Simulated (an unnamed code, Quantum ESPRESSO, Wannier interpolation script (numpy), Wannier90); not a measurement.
# Do two codes agree on the Hall response of ZrAl?, part 2 of 2

Aim: run one cell of ZrAl through two programs and see how far the Hall conductivities agree.

unnamed code, and Quantum ESPRESSO with Wannier90; PBE, plane waves, spinors with spin–orbit coupling; Wannier interpolation.

So far. Step 4 (Berry-phase sums): On the meshes from coarse to fine the spin Hall component z:xy at 100 K reads -52, -45 and -52 (hbar/e) S/cm. The last step changes it by about 14 %, so the sum is not converged. Step 5 (Self-consistent run, Quantum ESPRESSO): The run, held to time reversal, converged; its Fermi energy lies at 11.08 eV on this program's zero.

**9. Berry-phase sums**

Level of this step: Wannier interpolation of PBE plane-wave DFT on spinors with spin-orbit coupling, PseudoDojo norm-conserving fully relativistic potentials; rigid bands, intrinsic parts (Wannier interpolation script (numpy)).

The same sums are made on Wannier90's model.

A script takes Wannier90's subspace and gauge as they are, with no iterations of its own, and reads the exact spin matrices. Pairs of states closer than 0.02 eV are damped in the spin and orbital sums (the key broadening serves the optics alone). Meshes are rounded to multiples of the Wannier mesh, and the results are averaged over the point group, which imposes its zeros and equalities. 

Input file berry.in:

```
seed = w
model = wannier90
reduce_mesh = true
fermi_energy = 11.07542
temperature = 100
threads = 4
electrons = 14
meshes = 16 16 12  32 32 24  48 48 36
outer_window = 2.7 40.3
frozen_window = 2.7 13.08
broadening = 0.1
```

On the command line:

```bash
$ python berry.py berry.in
```

The log of the run:

```text
Wannier interpolation of Berry-phase quantities

 bands 106, functions 52, k-points 48 (4 4 3), neighbours 8
 states in the outer window: 100 to 104; frozen: 18 to 20
 subspace: Omega_I = 59.9415 A^2 [...]; least singular value of the projections 6.33e-02; [...]; share on the trial orbitals 0.9569
 total spread 101.4646 A^2
   n      centre (A)                     spread (A^2)
   1    1.6893    3.7107    3.1973     2.7132
   2    1.6893    3.7107    3.1973     2.7132
   3    1.6893    3.6943    3.1973     2.9323
   4    1.6893    3.6943    3.1973     2.9323
   5    1.6893    3.7204    3.1973     2.9392
   6    1.6893    3.7204    3.1973     2.9392
[...]
sums are averaged over 16 operations of the point group (8 with time reversal)
 Fermi level of the model for 14 electrons at 100 K: 11.0881 eV (+13 meV from the typed one)
 model ready after 15 s

 anomalous Hall conductivity at the Fermi level (S/cm)
   mesh            T = 0: yz          zx          xy    |  T: yz          zx          xy       seconds   points summed
   16   16   12          0.0         0.0         0.0  |         0.0         0.0         0.0      10.9      3072
   32   32   24          0.0         0.0         0.0  |         0.0         0.0         0.0      16.7      5040
   48   48   36          0.0         0.0         0.0  |         0.0         0.0         0.0      46.6     14448
 mesh 16 16 12: spin Hall z:xy x:yz y:zx     -61.1    -112.5     -69.4; orbital    2887.4    3199.0    1831.2; Nernst   0.000   0.000   0.000
 mesh 32 32 24: spin Hall z:xy x:yz y:zx     -63.4    -121.7    -103.6; orbital    2769.9    3054.5    1789.9; Nernst   0.000   0.000   0.000
 mesh 48 48 36: spin Hall z:xy x:yz y:zx     -62.0    -118.1     -94.7; orbital    2836.8    3089.1    1834.5; Nernst   0.000   0.000   0.000
 largest part removed by the averaging on the shifted mesh 16 16 12 (noise of model and mesh): ahc 12, shc 4, ohc 34

 at the Fermi level, T = 100 K: states below 13.994, density of states 2.538 /eV a cell
[...]
plasma energies xx yy zz (eV):    5.883    3.242    3.296
[...]
spin Hall conductivity ((hbar/e) S/cm); rows current, columns field
   x         0.0        0.0        0.0
             0.0        0.0     -118.1
             0.0      117.5        0.0
   y         0.0        0.0       95.5
             0.0        0.0        0.0
           -94.7        0.0        0.0
   z         0.0      -62.0        0.0
            60.3        0.0        0.0
             0.0        0.0        0.0
 orbital (atom-centred) Hall conductivity ((hbar/e) S/cm); rows current, columns field
   x         0.0        0.0        0.0
             0.0        0.0     3089.1
             0.0    -2540.2        0.0
   y         0.0        0.0    -3135.9
             0.0        0.0        0.0
          1834.5        0.0        0.0
   z         0.0     2836.8        0.0
         -2660.3        0.0        0.0
             0.0        0.0        0.0
[...]
done after 90 s
```

The job ended after 90 s (4 threads of Arm Neoverse N1, shared host; peak memory 0.57 GiB).

The model follows the run's bands within 1.5 eV of the Fermi energy to 32 meV r.m.s. and 204 meV at worst, inside the 50 and 400 meV that were set as limits.

On the meshes from coarse to fine the spin Hall component z:xy at 100 K reads -61, -63 and -62 (hbar/e) S/cm. The last step changes it by about 2 %, so at the Fermi energy the sum has settled for this model.

**10. Side by side**

Potentials: PAW in the unnamed code, norm-conserving in Quantum ESPRESSO. Cutoffs 420 and 680.3 eV, self-consistent meshes 5×5×4 and 5×5×4, smearing 0.05 and 0.05 eV.

```csv
quantity,unnamed code,Quantum ESPRESSO
spin Hall conductivity ((hbar/e) S/cm),-52,-62
"miss along the path near the Fermi energy, r.m.s. (eV)",0.02515,0.0325
```

The runs together, line y:zx. The spin Hall conductivity, y:zx by shift of the Fermi energy, zero at the neutral filling; values in (hbar/e) S/cm:

```csv
shift of the Fermi energy (eV),unnamed code,Quantum ESPRESSO
-1.50,253,234
-1.40,174,205
-1.35,187,248
-1.25,205,150
-1.20,77.4,49.4
-1.10,29.3,23.4
-1.00,11.3,13.4
-0.95,7.8,14.6
-0.85,13,2.7
-0.75,-42.4,-35.6
-0.70,-68.9,-54.6
-0.60,-93.2,-201
-0.55,-56.6,-70.7
-0.45,-113,-104
-0.35,-20.8,-14.9
-0.30,-67,-29.2
-0.20,-58.2,-87.4
-0.10,-89.1,-78.6
-0.05,-98.2,-93.2
0.00,-103,-94.7
0.05,-93,-97.7
0.10,-86.4,-116
0.20,-222,-198
0.30,-195,-125
0.35,-119,-104
0.45,-104,-97.5
0.55,-108,-95.9
0.60,-108,-103
0.70,-117,-104
0.75,-122,-114
0.85,-198,-148
0.95,-260,-247
1.00,-317,-303
1.10,-404,-354
1.20,-635,-708
1.25,-685,-821
1.35,-498,-442
1.40,-290,-303
1.50,-281,-309
```

**11. A check by hand**

The volume an atom is 19.62 Å³, and its cube root, d = 2.70 Å, serves as a length scale. One conductance quantum over that length gives (e²/h)/d = 3.874×10⁻⁵ S / 2.70×10⁻⁸ cm = 1435 S/cm. The computed -62 (ħ/e) × S/cm is -0.04 of that. For a sample with a resistivity of 50 μΩ cm (σ = 2×10⁴ S/cm, a value assumed for the example) the spin Hall angle, θ = (2e/ħ) σ_s/σ, would be 2 × -62/20000 = -0.62 %; authors who leave out the factor 2 quote half of that.

**12. What came out**

| Quantity | Value |
| --- | --- |
| spin Hall conductivity, the unnamed code | -52 (hbar/e) S/cm |
| spin Hall conductivity, Quantum ESPRESSO | -62 (hbar/e) S/cm |

What this shows: The spin Hall conductivities, -52 and -62, differ by 16 % of the larger, more than the last mesh step of either sum. The cause can lie in the models or in the self-consistent states themselves; these runs don't tell which. Over the scan the two curves (y:zx) lie furthest apart at a shift of 1.25 eV (-685 against -821), which is 17 % of the larger curve's peak. Both models are summed by one script on like meshes, so this tests the states and the Wannier functions, not the sum. The spin operators differ too: projected for the unnamed code, exact for Quantum ESPRESSO. The orbital Hall values in the logs, 2496 and 2837, rest on different operators (the key l_leaves_out is set in one alone) and can't be compared. Only the intrinsic part is computed; wherever there are carriers, scattering adds side-jump and skew parts of either sign. The cell comes from a database of computed structures and need not be a phase that has been made.

[Logs and program files are shortened in this print: banners, set-up blocks, solver, clock and traceback lines can be left out without a mark of their own.]

[Logs are printed without paths, hosts, clocks, repeated set-up lines and the standing remarks that a program may print on its own settings, such as how far it seeks lower states.]

[Hosts, paths, dates, database ids (printed as entryN), source tags and the programs' standing remarks are cut or masked in the printed files.]

[Where a cell is said to come from a database of computed structures, the database is the Materials Project.]

[Lattice constants of own cells that a recipe calls measured were typed without a cited source.]

[This study's Quantum ESPRESSO runs used version 7.5.]
